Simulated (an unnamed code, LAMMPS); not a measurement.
# Gaps and forces of glassy 84SiO2-16BaO (mol %) (71 atoms) up the ladder of functionals

Wanted: a ladder of functionals for glassy 84SiO2-16BaO (mol %) (71 atoms) at one geometry.

Main program and level: unnamed code; Kohn-Sham DFT, PBE, PAW (set soft_2), plane waves.

This is a report of a sequence of runs, with most program output left out.

### 1. The structure

The cell holds 71 atoms: 21 Si, 4 Ba and 46 O. Its edges and angles: a = 10.441 Å, b = 10.441 Å, c = 10.441 Å, α = 90.0°, β = 90.0°, γ = 90.0°. 71 atoms (21 Si, 4 Ba, 46 O) placed at random at 2.83 g/cm³, melted at 4000 K for 10 ps at fixed volume with the Morse and Coulomb pair potential with partial charges (Pedone, Malavasi, Menziani, Cormack and Segre, J. Phys. Chem. B 110, 11780 (2006)). Quenched from 4000 K to 300 K at 200 K/ps and fixed volume, held 10 ps at zero pressure, then minimised at fixed cell.

Before any run, some limits are plain. The quench rate of 200 K/ps is orders of magnitude faster than experiment, which tends to freeze in extra defects. The network of bonds at the start is that of the classical potential that made the cell, and needn't be the one that DFT or experiment would give. The Brillouin zone is sampled at Γ only, in a cell whose shortest periodic width is 10 Å. The levels lack spin–orbit coupling, which is large for the heavy elements here.

### 2. Making the structure

A classical potential supplies the starting structure, since it reaches far longer times than DFT.

This step: classical MD, Morse and Coulomb pair potential with partial charges (Pedone, Malavasi, Menziani, Cormack and Segre, J. Phys. Chem. B 110, 11780 (2006)) (LAMMPS 22 Jul 2025 - Update 4).

in.lmp reads:

```
# melt-quench of Si21Ba4O46
units metal
atom_style charge
boundary p p p
region box block 0 10.3259 0 10.3259 0 10.3259
create_box 3 box
mass 1 28.0850   # Si
mass 2 137.3270   # Ba
mass 3 15.9990   # O
create_atoms 1 random 21 55042 NULL overlap 1.5 maxtry 2000
create_atoms 2 random 4 55049 NULL overlap 1.5 maxtry 2000
create_atoms 3 random 46 55056 NULL overlap 1.5 maxtry 2000
pair_style hybrid/overlay pedone 5.5 coul/long 8.0
pair_coeff * * coul/long
pair_coeff 1 3 pedone 0.340554 2.006700 2.100000 1   # Si-O
pair_coeff 2 3 pedone 0.065011 1.547596 3.393410 5   # Ba-O
pair_coeff 3 3 pedone 0.042395 1.379316 3.618701 22   # O-O
set type 1 charge 2.4
set type 2 charge 1.2
set type 3 charge -1.2
kspace_style pppm 1.0e-4
neigh_modify delay 0 every 1 check yes
thermo_style custom step time temp pe press density
thermo_modify norm yes
timestep 0.002
thermo 100
min_style cg
minimize 1e-4 1e-4 200 2000
reset_timestep 0
velocity all create 4000 55043 mom yes dist gaussian
fix lim all nve/limit 0.05
fix lan all langevin 4000 4000 0.2 55044 zero yes
thermo 500
run 1000 post no
# [... 10 lines left out ...]
thermo 1666
fix md all npt temp 300 300 0.2 iso 0 0 2
run 5000 post no
unfix md
thermo 100
min_style cg
minimize 0 1e-3 2000 20000
write_dump all custom glass.dump id type xs ys zs modify sort id
```

On the command line:

```bash
$ lmp -in in.lmp -log none -nocite
```

### 3. Plane-wave single point

The first run fixes the reference, at a cutoff of 420 eV.

input.yaml reads:

```yaml
crystal:
  lattice:
    - [10.44078, 0.0, 0.0]
    - [0.0, 10.44078, 0.0]
    - [0.0, 0.0, 10.44078]
  atoms:
    - { symbol: Si, position: [0.29203, 0.45824, 0.12562] }
    - { symbol: Si, position: [0.22539, 0.88077, 0.86113] }
    - { symbol: Si, position: [0.96616, 0.51634, 0.56567] }
    - { symbol: Si, position: [0.05602, 0.09661, 0.25575] }
    - { symbol: Si, position: [0.32813, 0.18857, 0.21363] }
    - { symbol: Si, position: [0.91584, 0.68888, 0.11598] }
    - { symbol: Si, position: [0.32197, 0.82632, 0.41753] }
    - { symbol: Si, position: [0.27318, 0.91915, 0.15043] }
[... 59 atom lines left out ...]
    - { symbol: O, position: [0.1655, 0.01719, 0.82967] }
    - { symbol: O, position: [0.95527, 0.31156, 0.02795] }
    - { symbol: O, position: [0.66088, 0.63296, 0.50624] }
    - { symbol: O, position: [0.27468, 0.21392, 0.55132] }
kpoints:
  mp_grid: { grid: [1, 1, 1] }
hamiltonian:
  xc: pbe
scf:
  occupations: { method: fermi_dirac, width: 0.025 }
output:
  forces: true
  stress: true
  populations: true
  dos:
    method: { smearing: { sigma: 0.08 } }
    de: 0.1
    projected: { site_lists: { Ba: [Ba], O: [O], Si: [Si] } }
  eigenvalues: true
  write_density: true
  write_potential: true
  volumetric_format: npy
```

On the command line:

```bash
$ dft run input.yaml --threads 4 --pin off --max-ram 8192MiB --backend cpu --events-out ev --progress --plain --runs-dir out
```

Elapsed: 18 s, on 4 threads of Arm Neoverse V1, shared host; peak memory 1.2 GiB; 64 s of CPU time.

The program notes that the exchange-correlation potential is rough where the density is thin.

Read from the output:

```
free energy                                      : -63329.7810 eV
free energy per atom                             : -891.9687 eV/atom
SCF cycles                                       : 9
pressure                                         : 4.129 GPa
r.m.s. force component                           : 1.032 eV/Å
longest force                                    : 3.714 eV/Å
Fermi energy                                     : 5.096 eV
gap (highest filled to lowest empty level) : 2.913 eV
spilling of the projection                       : 0.01394
```

The r.m.s. force component of 1.0 eV/Å and the pressure of 4.1 GPa set the scale for the differences below.

### 4. Functional HSE06

HSE06 mixes in a quarter of exact exchange at short range, which counters self-interaction, at a higher cost.

This step: Kohn-Sham DFT, HSE06, PAW (set soft_2), plane waves (unnamed code).

input.yaml, as its differences from that of step 3:

```diff
@@ -10,3 +10,3 @@
 hamiltonian:
-  xc: pbe
+  xc: hse06
 scf:
@@ -22,4 +22 @@
   eigenvalues: true
-  write_density: true
-  write_potential: true
-  volumetric_format: npy
```

Run time: 3.9 min. Hardware: 4 threads; peak memory 2.9 GiB; 15 min of CPU time.

The program notes that the exchange threshold is loose for the stress and the SCF threshold is loose for the stress.

Forces differ from the reference by 181 meV/Å r.m.s., 17 % of their size; the pressure by -3.9 GPa and the gap by +1.5 eV. It took 3.9 min and 15 cycles; the reference's time can't be set against it, since the two runs asked for unlike analyses.

The run gave:

```yaml
free_energy: -63355.8460 eV
free_energy_per_atom: -892.3359 eV/atom
scf_cycles: 15
pressure: 0.2337 GPa
r_m_s_force_component: 0.9454 eV/Å
longest_force: 3.967 eV/Å
fermi_energy: 4.674 eV
spacing_of_highest_filled_and_lowest_empty_level: 4.377 eV
spilling_of_the_projection: 0.0138
```

Length of the force by element:

```csv
element,coordination,atoms,mean length of the force (eV/Å),spread,least,most
Ba,all,4,1.11,0.488,0.581,1.62
O,all,46,1.22,0.672,0.289,2.99
Si,all,21,1.92,0.925,0.651,3.97
```

Löwdin charges by element (they lack the spilled electrons, 0.078 e an atom on average):

```csv
element,coordination,atoms,mean charge (e),spread,least,most
Ba,all,4,1.87,0.0049,1.86,1.88
O,all,46,-0.875,0.0799,-1.07,-0.808
Si,all,21,1.82,0.0474,1.73,1.88
```

Density of states as counts of states in windows of 1 eV (from the Fermi level), total and the larger projections:

```csv
from (eV),to (eV),total,O p,Si p
-10,-9,26.2,20.4,5.1
-9,-8,9.7,7.7,1.6
-8,-7,30.7,26.3,2.4
-7,-6,44.8,40.4,2.0
-6,-5,47.2,43.8,1.4
-5,-4,42.9,40.8,0.8
-4,-3,20.1,18.9,0.4
-3,-2,11.6,10.9,0.3
-2,2,0.0,0.0,0.0
2,3,2.7,0.1,0.1
3,4,10.9,0.3,1.0
4,5,19.7,0.7,2.8
```

The curve was stored every 0.100 eV, coarse against its broadening of 0.08 eV, so these counts are rough.

Between -26 and -10 eV lie 159 more states.

The levels nearest the highest filled one (over half full), pooled over k-points and spins:

```csv
level less the highest filled one (eV),occupation
-0.732,2
-0.618,2
-0.413,2
-0.222,2
-0.064,2
0,2
4.38,0
5.24,0
5.41,0
5.68,0
5.76,0
5.98,0
```

### 5. Functional r2SCAN (500 eV)

The meta-GGA r2SCAN uses the kinetic energy density as well as the density and its gradient. Besides, the cutoff goes from 420 to 500 eV.

This step: Kohn-Sham DFT, r2SCAN, PAW (set soft_2), plane waves (unnamed code).

input.yaml, as its differences from that of step 4:

```diff
@@ -10,3 +10,3 @@
 hamiltonian:
-  xc: hse06
+  xc: r2scan
 scf:
```

Run time: 48 s. Hardware: 4 threads; peak memory 2.9 GiB; 3 min of CPU time.

Forces differ from the reference by 152 meV/Å r.m.s., 15 % of their size; the pressure by -3.9 GPa and the gap by +0.49 eV. It took 48 s and 10 cycles; the reference's time can't be set against it, since the two runs asked for unlike analyses.

### 6. Functional LDA

LDA has no gradient correction and tends to overbind.

This step: Kohn-Sham DFT, LDA, PAW (set soft_2), plane waves (unnamed code).

input.yaml, as its differences from that of step 5:

```diff
@@ -10,3 +10,3 @@
 hamiltonian:
-  xc: r2scan
+  xc: lda
 scf:
```

Run time: 17 s. Hardware: 4 threads; peak memory 1.1 GiB.

Forces differ from the reference by 189 meV/Å r.m.s., 18 % of their size; the pressure by -5.8 GPa and the gap by -0.14 eV.

### 7. Functional PBE0

PBE0 mixes in a quarter of exact exchange at all ranges.

This step: Kohn-Sham DFT, PBE0, PAW (set soft_2), plane waves (unnamed code).

input.yaml, as its differences from that of step 6:

```diff
@@ -10,3 +10,3 @@
 hamiltonian:
-  xc: lda
+  xc: pbe0
 scf:
```

Run time: 3.8 min. Hardware: 4 threads; peak memory 2.9 GiB.

Forces differ from the reference by 184 meV/Å r.m.s., 18 % of their size; the pressure by -4.0 GPa and the gap by +2.2 eV. It took 3.8 min and 16 cycles; the reference's time can't be set against it, since the two runs asked for unlike analyses.

### 8. Functional PBEsol

PBEsol restores the gradient expansion of exchange for slowly varying densities and usually gives shorter bonds in solids than PBE.

This step: Kohn-Sham DFT, PBEsol, PAW (set soft_2), plane waves (unnamed code).

input.yaml, as its differences from that of step 7:

```diff
@@ -10,3 +10,3 @@
 hamiltonian:
-  xc: pbe0
+  xc: pbesol
 scf:
```

It took 16 s on 4 threads; peak memory 1.2 GiB; 59 s of CPU time.

Forces differ from the reference by 64 meV/Å r.m.s., 6.2 % of their size; the pressure by -2.3 GPa and the gap by +0.041 eV.

### 9. Functional B3LYP

B3LYP mixes in a fifth of exact exchange at all ranges, with LYP correlation.

This step: Kohn-Sham DFT, B3LYP, PAW (set soft_2), plane waves (unnamed code).

input.yaml, as its differences from that of step 8:

```diff
@@ -10,3 +10,3 @@
 hamiltonian:
-  xc: pbesol
+  xc: b3lyp
 scf:
```

The job ended after 3.8 min (4 threads; peak memory 2.9 GiB; 14 min of CPU time).

Forces differ from the reference by 172 meV/Å r.m.s., 17 % of their size; the pressure by -2.5 GPa and the gap by +1.7 eV. It took 3.8 min and 17 cycles; the reference's time can't be set against it, since the two runs asked for unlike analyses.

### 10. What each setting buys

Each row is set against the plane-wave reference (Kohn-Sham DFT, PBE, PAW (set soft_2), plane waves; r.m.s. force component 1.03 eV/Å). Times are for 4 threads of Arm Neoverse V1, shared host. The reference's time includes grids, which some other runs skip.

```csv
run,"Δ force, r.m.s. (meV/Å)",share of r.m.s. force (%),Δ pressure (GPa),Δ gap (eV),cycles,time,host memory (GiB)
reference,-,-,-,-,9,18 s,1.2
functional HSE06,181,17.5,-3.90,1.46,15,3.9 min,2.9
functional r2SCAN (500 eV),152,14.7,-3.86,0.487,10,48 s,2.9
functional LDA,189,18.3,-5.81,-0.141,10,17 s,1.1
functional PBE0,184,17.9,-3.98,2.23,16,3.8 min,2.9
functional PBEsol,64.0,6.20,-2.33,0.041,10,16 s,1.2
functional B3LYP,172,16.6,-2.51,1.75,17,3.8 min,2.9
```

### 11. The reference in detail

With the settings judged, the reference run is read for its physics.

Length of the force by element:

```csv
element,coordination,atoms,mean length of the force (eV/Å),spread,least,most
Ba,all,4,1.04,0.449,0.559,1.50
O,all,46,1.51,0.802,0.426,3.59
Si,all,21,1.84,0.876,0.591,3.71
```

Löwdin charges by element (they lack the spilled electrons, 0.079 e an atom on average):

```csv
element,coordination,atoms,mean charge (e),spread,least,most
Ba,all,4,1.86,0.0047,1.85,1.86
O,all,46,-0.844,0.0778,-1.04,-0.777
Si,all,21,1.76,0.047,1.66,1.82
```

States in the cell by windows of 1 eV, zero at the Fermi level; the larger projections on atomic orbitals stand beside the total:

```csv
from (eV),to (eV),total,O p,Si p,Ba p
-14,-13,15.0,0.4,0.1,14.4
-13,-12,8.6,3.1,0.2,3.9
-12,-11,9.2,6.2,0.5,0.0
-11,-10,12.1,8.5,1.1,0.0
-10,-9,13.2,9.7,1.9,0.0
-9,-8,27.5,21.2,5.3,0.0
-8,-7,9.9,7.7,1.9,0.0
-7,-6,29.3,24.6,2.6,0.1
-6,-5,48.4,43.2,2.4,0.1
-5,-4,49.8,46.0,1.6,0.1
-4,-3,43.8,41.6,0.9,0.1
-3,-2,20.1,18.8,0.5,0.1
-2,-1,8.2,7.7,0.2,0.0
-1,1,0.0,0.0,0.0,0.0
1,2,2.0,0.0,0.1,0.0
2,3,9.9,0.3,0.8,0.0
3,4,18.9,0.8,2.8,0.0
4,5,22.6,1.0,4.0,0.0
```

The curve was stored every 0.10 eV, coarse against its broadening of 0.08 eV, so these counts are rough.

Between -26 and -14 eV lie 97 more states.

The levels nearest the highest filled one (over half full), pooled over k-points and spins:

```csv
level less the highest filled one (eV),occupation
-0.707,2
-0.602,2
-0.464,2
-0.243,2
-0.114,2
0,2
2.91,0
3.77,0
3.90,0
4.14,0
4.22,0
4.37,0
```

Valence density in the ab plane at fractional z = 0.825, with atoms of Si and Ba and O within 0.2 Å of it. It is the smooth field of the valence electrons, not physical close to the nuclei.

Ten steps, logarithmic in the rise over the least value, from '0' (0.0 e/Å³) to '9' (6.5 e/Å³), each cell a mean:
```
12368864222210000123332100011
01235543455542000123333200000
01234423579863100012333100000
13566544589974211112222100000
24799743467764322111111000001
35799642234542233210000000012
34676421123432233210000000122
22443211246654332110000000123
22444322479974321100000000233
34577543579974210000000000123
24689754467652100000000000112
13578653244421000000000000001
01345443233210000000000000000
00112234443110011100000000000
00000134432111234321000000000
00000123321113566542000000000
00110011111125665664100000000
11211000000025654664100000000
12221000000024666653100000111
33321100000012455532100001233
43332210000000122221110013565
53345542000000001223211013566
43578974100000001234321012455
33579984210000001233321101233
```
Columns run along a (10.4 Å), rows up along b (10.4 Å). Atoms in or near the plane, at fractional coordinates: Si at (0.46, 0.73), Si at (0.03, 0.66), Si at (0.28, 0.49), Ba at (0.55, 0.27), O at (0.37, 0.86), O at (0.17, 0.02).

Electrostatic potential energy in the ab plane at fractional z = 0.825, with atoms of Si and Ba and O within 0.2 Å of it. With pseudopotentials it is smooth inside the atoms' cores, unlike the true potential.

Ten even steps from '0' (-44 eV) to '9' (9 eV), each cell a mean:
```
98973257899999999998888899999
99997423688899999988777899999
99986200342279999988777889999
99865311530058899998888899999
99411566874454578999888999999
87411699998610048999999999998
33457999998500037999999999986
00158999997531258999999999972
00158999962157789999999999972
33455888741169999999999999986
88622463244699999999999999998
99854530005899999999999999999
99998840005899999999999999999
99999874357899988999999999999
99999988888998877788999999999
99999999999987532368899999999
99999999999985210137899999999
99999999999875200136899999999
99999999999986311247899999999
88899999999988654578999999998
54579999999998888899999999877
21367899999999999999999999865
43442269999999999999999999986
77740038999999999999999999998
```
Columns run along a (10.4 Å; values clipped at the 3rd and 97th percentile), rows up along b (10.4 Å). Atoms in or near the plane, at fractional coordinates: Si at (0.46, 0.73), Si at (0.03, 0.66), Si at (0.28, 0.49), Ba at (0.55, 0.27), O at (0.37, 0.86), O at (0.17, 0.02).

Mean Löwdin charges: Ba +1.86, O -0.84, Si +1.76 e (they miss 1.4 % of the electrons, so they add up to more than the cell's charge).

### 12. Distances and neighbours

Bonds and neighbours are counted at the geometry of the runs.

Density 2.74 g/cm³, 16.03 Å³ an atom.

Pair distribution functions g(r), in bins of 0.2 Å:

```csv
r (Å),total,O-O,O-Si,O-Ba,Si-Si,Si-Ba,Ba-Ba
1.50,1.91,0.00,4.97,0.00,0.00,0.00,0.00
1.70,3.88,0.00,10.12,0.00,0.00,0.00,0.00
1.90,0.00,0.00,0.00,0.00,0.00,0.00,0.00
2.10,0.00,0.00,0.00,0.00,0.00,0.00,0.00
2.30,0.03,0.08,0.00,0.00,0.00,0.00,0.00
2.50,1.22,2.84,0.00,0.37,0.00,0.00,0.00
2.70,2.15,4.66,0.06,2.40,0.00,0.00,0.00
2.90,0.47,0.57,0.00,2.04,0.94,0.00,0.00
3.10,0.79,0.13,0.29,0.75,6.44,0.00,0.00
3.30,0.53,0.47,0.42,1.35,0.79,0.00,0.00
3.50,0.98,0.80,1.33,0.82,0.17,1.77,0.00
3.70,0.93,0.68,1.34,0.36,0.00,3.17,0.00
3.90,1.01,0.50,1.71,0.79,0.27,1.78,0.00
4.10,1.31,0.97,2.12,0.30,0.24,1.27,0.00
4.30,1.08,0.84,1.38,1.08,0.89,0.87,6.12
4.50,0.88,0.88,0.78,0.49,1.52,1.09,0.00
4.70,0.97,1.19,0.63,1.45,1.12,0.50,2.54
4.90,1.11,1.50,0.64,1.52,1.11,0.45,2.43
5.10,1.21,1.60,0.77,1.23,1.44,0.82,2.20
```

Local excerpt of 10 atoms (numbers count through the whole input) about Si8, which bears the longest force; x, y, z are measured from there.

```csv
atom,x,y,z,distance (Å),Löwdin charge (e),Fx,Fy,Fz (eV/Å)
Si8,0.00,0.00,0.00,0.00,1.78,-1.31,3.35,0.93
O67,-0.36,-0.61,-1.40,1.57,-0.78,-0.02,-0.91,-0.34
O37,0.85,-0.64,1.20,1.60,-0.81,1.59,-1.46,-0.02
O45,-1.36,0.49,0.75,1.63,-0.82,-1.03,-0.93,0.31
O64,0.74,1.51,-0.32,1.71,-0.83,1.24,-0.41,-0.94
Si5,0.57,2.81,0.66,2.95,1.77,-2.87,-2.21,0.04
Si7,0.51,-0.97,2.79,3.00,1.80,0.09,2.24,-0.28
Si2,-0.50,-0.40,-3.02,3.09,1.80,-0.40,-1.27,0.67
Si4,-2.27,1.85,1.10,3.13,1.76,2.02,-0.54,-2.02
O58,-1.02,2.85,0.93,3.16,-0.81,-0.36,1.68,0.56
```

### 13. Results

```
free energy per atom                             : -891.9687 eV/atom
pressure                                         : 4.129 GPa
r.m.s. force component                           : 1.032 eV/Å
gap (highest filled to lowest empty level) : 2.913 eV
wall time of the 7 DFT runs                      : 13 min
```

In order of size, the gap is 2.77 eV (LDA), 2.91 eV (PBE), 2.95 eV (PBEsol), 3.40 eV (r2SCAN), 4.38 eV (HSE06), 4.66 eV (B3LYP) and 5.14 eV (PBE0). Among the changes of functional, dispersion, potentials or spin set against this reference, functional LDA moves the forces most, by 189 meV/Å r.m.s. (18 %). The gap changes by +1.46 eV with HSE06.

Between filled and empty levels lie 2.91 eV (at Γ alone); a semilocal functional tends to put such gaps too low. In a disordered cell it changes from sample to sample, and tail or defect levels can set it.

Caveats: The geometry was minimised with a classical potential after classical dynamics and isn't relaxed at this level: its force components are 1.0 eV/Å r.m.s. The pressure of 4.1 GPa belongs to a cell and atoms that aren't relaxed at this level.

[Logs are printed without paths, hosts, clocks, repeated set-up lines and the standing remarks that a program may print on its own settings, such as how far it seeks lower states.]

[Hosts, paths, dates, database ids (printed as entryN), source tags and the programs' standing remarks are cut or masked in the printed files.]
